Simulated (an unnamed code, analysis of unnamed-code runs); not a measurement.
## NV (−1) in a 128-atom cell of C (Fd-3m)

Wanted: the geometry of NV at charge −1 in C (Fd-3m), and the states that it brings. We take a cell of 128 host atoms with 1 site emptied and 1 N put on a site of the host.

Calculated with the unnamed code; plane-wave PAW DFT, PBE; relaxation and single points of a defect supercell at fixed charge in a uniform background.

### Step 1. Starting point

The cell holds 127 atoms: 126 C and 1 N. Its edges and angles: a = 10.102 Å, b = 10.102 Å, c = 10.102 Å, α = 60.0°, β = 60.0°, γ = 60.0°. It derives from C (space group Fd-3m). Nearest the centre at fractional (0.500, 0.500, 0.500): C85 at 1.55 Å, N54 at 1.55 Å, C78 at 1.55 Å, C84 at 1.55 Å, C86 at 2.53 Å, C92 at 2.53 Å, C116 at 2.53 Å, C55 at 2.53 Å. The cell carries charge −1.

The host's dielectric constants go in as inputs: 5.85 for the electrons alone, 5.85 with the ions, from a response run on this crystal (DFPT, PBE) at that run's own cell.

The cell's shortest repeat is 10.1 Å.

The total moment is held at 2 μB.

### Step 2. Geometry, PBE

Random displacements of about 0.05 Å break the site symmetry at the start, so that the relaxation can reach a distorted minimum if there is one. Forces are taken at the zone centre alone. The cell holds 1 electron more than the neutral one, with a uniform background that keeps it neutral on the whole. The moment is locked at 2 μB to get this spin state; other moments, where tried, are runs of their own.

qm1_M2.relax_smeared/input.yaml

```yaml
crystal:
  lattice:
    - [0.0, 1.78578118, 1.78578118]
    - [1.78578118, 0.0, 1.78578118]
    - [1.78578118, 1.78578118, 0.0]
  atoms:
    - { symbol: C, position: [0.0, 0.0, 0.0] }
    - { symbol: C, position: [0.25, 0.25, 0.25] }
  supercell: [4, 4, 4]
  defects: [{ vacancy: 84 }, { substitution: { at: 53, symbol: "N" } }]
total_charge: -1
basis:
  ecutwfc: 420
  xc_grid: 2
hamiltonian:
  xc: pbe
kpoints:
  mp_grid: { grid: [1, 1, 1] }
magnetization:
  spin_polarized: true
  initial_magnetization: 2
  spin_locking: { lock_magnetization: hard }
scf:
  occupations: { method: fermi_dirac, width: 0.01 }
  max_iter: 100
output:
  forces: true
  charged_corrections:
    epsilon: 5.85
    static_epsilon: 5.85
    defect_position: [0.5, 0.5, 0.5]
relax:
  f_tol: 0.01
  max_steps: 80
  random_displacement: { amplitude: 0.05, seed: 7 }
checkpoint:
  write: "../qm1_M2.relax_smeared.run"
  compress: false
  write_wavefunctions: true
  write_every: 100000
```

The run is started by

```
> dft run input.yaml --threads 4 --pin off --max-ram 14131MiB --backend cpu --events-out ev --progress --plain --runs-dir out
```

Numbers of over 12 decimals in the logs are rounded to 6 here.

The log of the run:

```text
[... repeated set-up lines and file paths are left out, and long positions are rounded to six places ...]
Engine: dft, aarch64-unknown-linux-gnu
Pseudopotentials: kind: paw
Pseudopotential: C, paw, valence charge 4, recommended cutoff 420 eV (normal), C.paw
Pseudopotential: N, paw, valence charge 5, recommended cutoff 420 eV (normal), N.paw
Functional definition: PBE
  parameter kappa = 0.804
  parameter beta = 0.066725
  exchange = pbe_x(kappa = kappa, mu = beta*pi^2/3)
  correlation = pbe_c(beta = beta)
Crystal: 127 atoms, lattice volume = 728.945 Å³
Basis set: ecut = 420 eV, 14211 PW (Γ), exchange–correlation on 144×144×144 points (8 copies of the dense FFT grid, shifted against one another)
Bands: 383, of which v1, the nominal top of the filled ones, is band 255 counted from 1 (254 counted from 0)
Symmetry: 1 space group operations
k-points: 1
Non-local potential: C, projectors of the file, l = 0: 2, l = 1: 2, l = 2: 1
Non-local potential: N, projectors of the file, l = 0: 2, l = 1: 2, l = 2: 1
PAW form: soft (Blöchl's): semilocal exchange-correlation on the pseudo side does not see the compensation charge
PAW one-centre angular grid: C, 110 points (default); XC on 64 Gauss nodes
PAW one-centre angular grid: N, 110 points (default); XC on 64 Gauss nodes
Initial density: superposition of atomic densities (chi_scale 0.1, normalization cell, long waves kept (reshape's long-wave potential 0.20 eV rms))
Starting moments: Σ|m| = 2 μB on 127 of 127 sites
Initial wavefunctions: pseudopotential atomic-orbital guess
Functional: x = pbe(κ = 0.804, μ = 0.219515), c = pbe(β = 0.066725)
SCF iter   1: F=—  HF=-31981.804356 eV  |F-HF|=—  |Δ(HF+E_count)|=         —  Δρ=7.18e-2 (↑7.18e-2 ↓7.11e-2)  dr2=1.06e2  dr2_m=6.69e-1  M=2.000 μB ∫|m|=2.004 μB  β_m=0.30  ethr=3.10e-3  ⟨swp⟩=6.0  Hψ=2909  notcnv=0  defer=163
preconditioner: auto → Resta (q_TF=auto, 2.571 Å⁻¹)  ε∞=4.3  [insulator: Δε(μ)=0.492 eV  Ē_g=17.029 eV  σ=0.010 eV  W_gap=1.00  n_scr=180 (ndim 8)  ℏωp=31.1 eV  f_vac=0.000  D(μ)=0.00/eV (n_scr^D=0)  ε∞_Penn≈4.3]
spin=Collinear: Resta preconditioning applied to the charge; magnetization (m = ρ↑ − ρ↓) channel mixes plain (no charge-response kernel on spin).
SCF iter   2: F=—  HF=-31966.213254 eV  |F-HF|=—  |Δ(HF+E_count)|=    1.56e1  Δρ=5.23e-2 (↑5.23e-2 ↓5.19e-2)  dr2=5.69e1  dr2_m=3.67e-1  M=2.000 μB ∫|m|=2.017 μB  β_m=0.65  ethr=3.10e-3  ⟨swp⟩=3.0  Hψ=1406  notcnv=0  defer=242
SCF iter   3: F=—  HF=-31948.338488 eV  |F-HF|=—  |Δ(HF+E_count)|=    1.79e1  Δρ=4.29e-3 (↑4.24e-3 ↓4.29e-3)  dr2=2.72e-1  dr2_m=1.29e-3  M=2.000 μB ∫|m|=2.167 μB  β_m=0.75  ethr=3.10e-3  ⟨swp⟩=4.0  Hψ=1074  notcnv=0  defer=242
SCF iter   4: F=—  HF=-31948.621269 eV  |F-HF|=—  |Δ(HF+E_count)|=   2.83e-1  Δρ=1.74e-3 (↑1.72e-3 ↓1.74e-3)  dr2=4.74e-2  dr2_m=1.91e-4  M=2.000 μB ∫|m|=2.191 μB  β_m=0.81  ethr=5.34e-5  ⟨swp⟩=5.0  Hψ=1414  notcnv=0  defer=240
SCF iter   5: F=—  HF=-31948.660511 eV  |F-HF|=—  |Δ(HF+E_count)|=   3.92e-2  Δρ=4.45e-4 (↑4.32e-4 ↓4.45e-4)  dr2=3.91e-3  dr2_m=1.88e-5  M=2.000 μB ∫|m|=2.202 μB  β_m=0.76  ethr=9.29e-6  ⟨swp⟩=4.0  Hψ=1074  notcnv=0  defer=240
SCF iter   6: F=—  HF=-31948.662195 eV  |F-HF|=—  |Δ(HF+E_count)|=   1.68e-3  Δρ=9.45e-5 (↑9.45e-5 ↓9.18e-5)  dr2=1.70e-4  dr2_m=2.46e-6  M=2.000 μB ∫|m|=2.206 μB  β_m=0.77  ethr=7.66e-7  ⟨swp⟩=3.0  Hψ=1054  notcnv=0  defer=240
SCF iter   7: F=—  HF=-31948.662382 eV  |F-HF|=—  |Δ(HF+E_count)|=   1.87e-4  Δρ=3.19e-5 (↑2.96e-5 ↓3.19e-5)  dr2=1.20e-5  dr2_m=4.89e-7  M=2.000 μB ∫|m|=2.207 μB  β_m=0.84  ethr=3.33e-8  ⟨swp⟩=2.0  Hψ=1276  notcnv=0  defer=240
SCF iter   8: F=-31948.662404 eV  HF=-31948.662404 eV  |F-HF|=2.91e-7  |Δ(HF+E_count)|=   2.24e-5  Δρ=7.64e-6 (↑7.41e-6 ↓7.64e-6)  dr2=1.26e-6  dr2_m=4.54e-8  M=2.000 μB ∫|m|=2.208 μB  ethr=4.90e-10  ⟨swp⟩=4.0  Hψ=1838  notcnv=0
SCF 1 converged in 8 iterations: F = -31948.662404 eV  dr2 = 1.26e-6
  greatest PAW one-centre occupation: 0.788 electrons in one spin orbital (limit 2), on the N atom at site 53 (counted from 0), in its partial waves of l = 0
relax step   1: F+E_penalty+E_count = -31948.66240391 eV  Δ(F+E_penalty+E_count) = +0.000e0 eV  max|allowed force component| = 3.552e0 eV/Å  Δτ_max = 0.0000 Å  (8 SCF iters, dr2 threshold 2.50e-6 eV, accepted)
[... the SCF cycles and remarks between the steps are left out from here to the last step ...]
relax step   2: F+E_penalty+E_count = -31955.49807540 eV  Δ(F+E_penalty+E_count) = -6.836e0 eV  max|allowed force component| = 2.173e0 eV/Å  Δτ_max = 0.1266 Å  (6 SCF iters, dr2 threshold 1.00e-4 eV, accepted)
relax step   3: F+E_penalty+E_count = -31957.06111821 eV  Δ(F+E_penalty+E_count) = -1.563e0 eV  max|allowed force component| = 4.319e-1 eV/Å  Δτ_max = 0.0698 Å  (5 SCF iters, dr2 threshold 1.00e-4 eV, accepted)
relax step   4: F+E_penalty+E_count = -31957.07664181 eV  Δ(F+E_penalty+E_count) = -1.552e-2 eV  max|allowed force component| = 4.364e-2 eV/Å  Δτ_max = 0.0170 Å  (4 SCF iters, dr2 threshold 1.17e-5 eV, accepted)
relax step   5: F+E_penalty+E_count = -31957.07702035 eV  Δ(F+E_penalty+E_count) = -3.785e-4 eV  max|allowed force component| = 6.733e-3 eV/Å  Δτ_max = 0.0011 Å  (5 SCF iters, dr2 threshold 1.19e-7 eV, accepted)
iter 1 solved again at ethr=1.33e-12 eV; its pass at ethr=3.10e-3 eV (dr2=6.76e-9 eV) is discarded
SCF iter   1: F=—  HF=-31957.077020 eV  |F-HF|=—  |Δ(HF+E_count)|=         —  Δρ=5.74e-7 (↑5.74e-7 ↓5.74e-7)  dr2=6.74e-9  dr2_m=3.56e-10  M=2.000 μB ∫|m|=2.253 μB  β_m=0.30  ethr=1.33e-12  ⟨swp⟩=2.5  Hψ=2637  notcnv=0  defer=242
SCF iter   2: F=-31957.077020 eV  HF=-31957.077020 eV  |F-HF|=1.07e-9  |Δ(HF+E_count)|=  7.97e-10  Δρ=4.23e-7 (↑4.23e-7 ↓4.23e-7)  dr2=3.49e-9  dr2_m=2.17e-10  M=2.000 μB ∫|m|=2.253 μB  ethr=1.32e-12  ⟨swp⟩=2.0  Hψ=1282  notcnv=0
SCF 6 converged in 2 iterations: F = -31957.077020 eV  dr2 = 3.49e-9
relax step   6: F+E_penalty+E_count = -31957.07702035 eV  Δ(F+E_penalty+E_count) = -1.117e-9 eV  max|allowed force component| = 6.728e-3 eV/Å  Δτ_max = 0.0000 Å  (2 SCF iters, accepted)
NSCF: frozen V_eff on 1 k-points
the band table was solved once a step of the walk had ended and its energy, with any forces and stress, was formed, with the checks that follow a solve (3580 applications of the Hamiltonian). They found nothing against the state; [...]
SCF converged after 2 iterations
Magnetization: 2.0000 μB (256.0000 up, 254.0000 down)
Absolute magnetization: 2.2540 μB (∫|ρ↑−ρ↓|, with the PAW one-centre terms)
Spin contamination: 0.0083 ħ² per cell (⟨S²⟩ above its minimum at these occupations)
Per-site moments (μB) at R_I (Å): [(-0.000174204, 0.638117), (0.000748039, 0.638061), (-0.000172325, 0.637730), [... 124 left out ...]
Free energy (F): -31957.077020 eV
Harris-Foulkes:  -31957.077020 eV  (|F-HF|=1.07e-9)
Internal energy: -31957.077020 eV  (E = F + TS)
E sigma→0 (E₀):  -31957.077020 eV
Fermi energy:    15.631177 (↑ 16.254739, ↓ 15.290322) eV
--- Per-component energies (eV) ---
  E_band       = 2138.312584
  E_kinetic    = 11800.129166
  E_local      = -8168.024096  (includes V_loc(G=0)·N_el)
  E_nonlocal   = 3400.650032
  E_hartree    = 1835.631366
  E_xc         = -6201.242716
  E_vxc        = -7700.329342  (∫ρ·V_xc dr)
  E_paw        = -12634.596522  (= ΣΔE_a)
  E_vpaw       = -865.377262  (= ΣTr[D̂ρ^β])
  E_aug_tail   = 0.001262  (compensation charges beyond the density's cutoff)
  E_ewald      = -21989.625513
  E_smearing   = -0.000000  (= −TS)
  E_closure    = -0.000000  (closes the sum)
  E_deformation_potential = -21.293290  (in the stress; not in F)
  Σ components = -31957.077020   (vs F -31957.077020, Δ=0.00e0)
--- Forces (eV/Å), atoms counted from 1 ---
  atom   1  C      0.00004016    -0.00020469    -0.00002255
  atom   2  C     -0.00046934     0.00052536     0.00023959
  [... 51 atoms left out ...]
  atom  54  N      0.00666866    -0.00551263    -0.00672801
  [... 23 atoms left out ...]
  atom  78  C      0.00083250     0.00031245    -0.00324483
  [... 4 atoms left out ...]
  atom  83  C     -0.00175267    -0.00018010    -0.00297526
  atom  84  C     -0.00068908    -0.00521197     0.00117152
  atom  85  C      0.00123746    -0.00101160    -0.00081909
  [... 4 atoms left out ...]
  atom  90  C      0.00066933     0.00094384     0.00069570
  [... 1 atom left out ...]
  atom  92  C      0.00059087     0.00034476     0.00084010
  [... 15 atoms left out ...]
  atom 108  C      0.00018530    -0.00001287     0.00478229
  [... 5 atoms left out ...]
  atom 114  C     -0.00005772     0.00649259     0.00017561
  [... 1 atom left out ...]
  atom 116  C     -0.00523286    -0.00098612    -0.00081087
  [... 11 atoms left out ...]
  max |Σ_I F_I| component: 4.16e-6 eV/Å
--- Charged-cell corrections in eV (Makov–Payne, q = -1.000 e, ε = 5.850) ---
  F (periodic)     = -31957.077020  (uncorrected; the corrections below are reported, never added to it)
  E_corr1          = +0.394979  (monopole, q²α_M/2εL)
  F Makov-Payne    = -31956.682041  (F + E_corr1; no measured alignment; for a localised charge, not one spread in a band: unchecked)
  no potential alignment in this run, which stands beside a crystal: run the host's input off dft write-host-input, and read the two finished runs by dft place-levels (neither reads a slab, a wire or a sheet, whose cell leaves a vacuum)
--- Band table (eV) ---
  k-point 0 ↑: bands = ["-8.3983", "-7.2176", "-6.6959", "-6.6785", [... 375 left out ...] "24.4261", "24.4261", "24.4349", "24.4350"]
  k-point 0 ↓: bands = ["-8.3881", "-7.2128", "-6.6917", "-6.6696", [... 375 left out ...] "24.4363", "24.4363", "24.4469", "24.4469"]
--- Relaxed structure (6 steps of the walk, 6 accepted, 0 SCFs on fresh bases) ---
  F+E_penalty+E_count = -31957.07702035 eV   max|allowed force component| = 6.728e-3 eV/Å
  atoms:
    - { symbol: C, position: [-5.146652990895622e-5, 0.000137, 1.3632106519722832e-5] }
    - { symbol: C, position: [0.062480, 0.062654, 0.062529] }
    [... 51 atoms left out ...]
    - { symbol: N, position: [0.293749, 0.568873, 0.568747] }
    [... 23 atoms left out ...]
    - { symbol: C, position: [0.569020, 0.299114, 0.565987] }
    [... 4 atoms left out ...]
    - { symbol: C, position: [0.501039, 0.500624, 0.251537] }
    - { symbol: C, position: [0.569013, 0.566108, 0.299010] }
    - { symbol: C, position: [0.569021, 0.566118, 0.566001] }
    [... 4 atoms left out ...]
    - { symbol: C, position: [0.501032, 0.747046, 0.251538] }
    [... 1 atom left out ...]
    - { symbol: C, position: [0.501034, 0.747046, 0.500496] }
    [... 15 atoms left out ...]
    - { symbol: C, position: [0.749165, 0.249970, 0.500489] }
    [... 5 atoms left out ...]
    - { symbol: C, position: [0.749159, 0.500616, 0.249848] }
    [... 1 atom left out ...]
    - { symbol: C, position: [0.749168, 0.500614, 0.500494] }
    [... 11 atoms left out ...]
```

Run time: 77 s. Hardware: 4 threads of Arm Neoverse V1, shared host; peak memory 2 GiB; 5 min of CPU time.

The steps of the relaxation:

```csv
step,energy less that of the first step (eV),largest force component (eV/Å)
1,0.0000,3.5517
2,-6.8357,2.1725
3,-8.3987,0.4319
4,-8.4142,0.0436
5,-8.4146,0.0067
6,-8.4146,0.0067
```

The atoms that moved most (Å, from the sites as typed, ahead of the random displacement):

```csv
atom,dx,dy,dz,length
N54,0.089,-0.089,-0.089,0.154
C85,0.050,0.072,0.072,0.113
C78,-0.072,0.072,-0.050,0.113
C84,-0.072,-0.049,0.072,0.113
C55,-0.002,-0.044,0.002,0.044
C61,-0.002,0.002,-0.044,0.044
C53,0.044,0.002,0.002,0.044
C83,0.014,0.019,0.011,0.026
```

The largest force component ends at 0.0067 eV/Å, within the tolerance of 0.01 eV/Å. The energy fell by 8.41 eV, counted from the randomly displaced start.

Neighbours of the ideal centre at the end:

```csv
atom,distance (Å)
C78,1.657
C84,1.658
C85,1.659
N54,1.701
C77,2.501
C79,2.502
C83,2.502
C90,2.503
C86,2.503
C92,2.503
C108,2.521
C114,2.522
C116,2.523
C53,2.523
C55,2.524
C61,2.525
```

[end of part 1 of 2]

[Logs are printed without paths, hosts, clocks, repeated set-up lines and the standing remarks that a program may print on its own settings, such as how far it seeks lower states.]

[Hosts, paths, dates, database ids (printed as entryN), source tags and the programs' standing remarks are cut or masked in the printed files.]

[A defect's name tells the site on which it was built; relaxed atoms can leave that site.]

[For some hosts the program warned that the k-mesh of the response run may be too coarse for force constants and the static dielectric constant; such warnings are not shown here.]
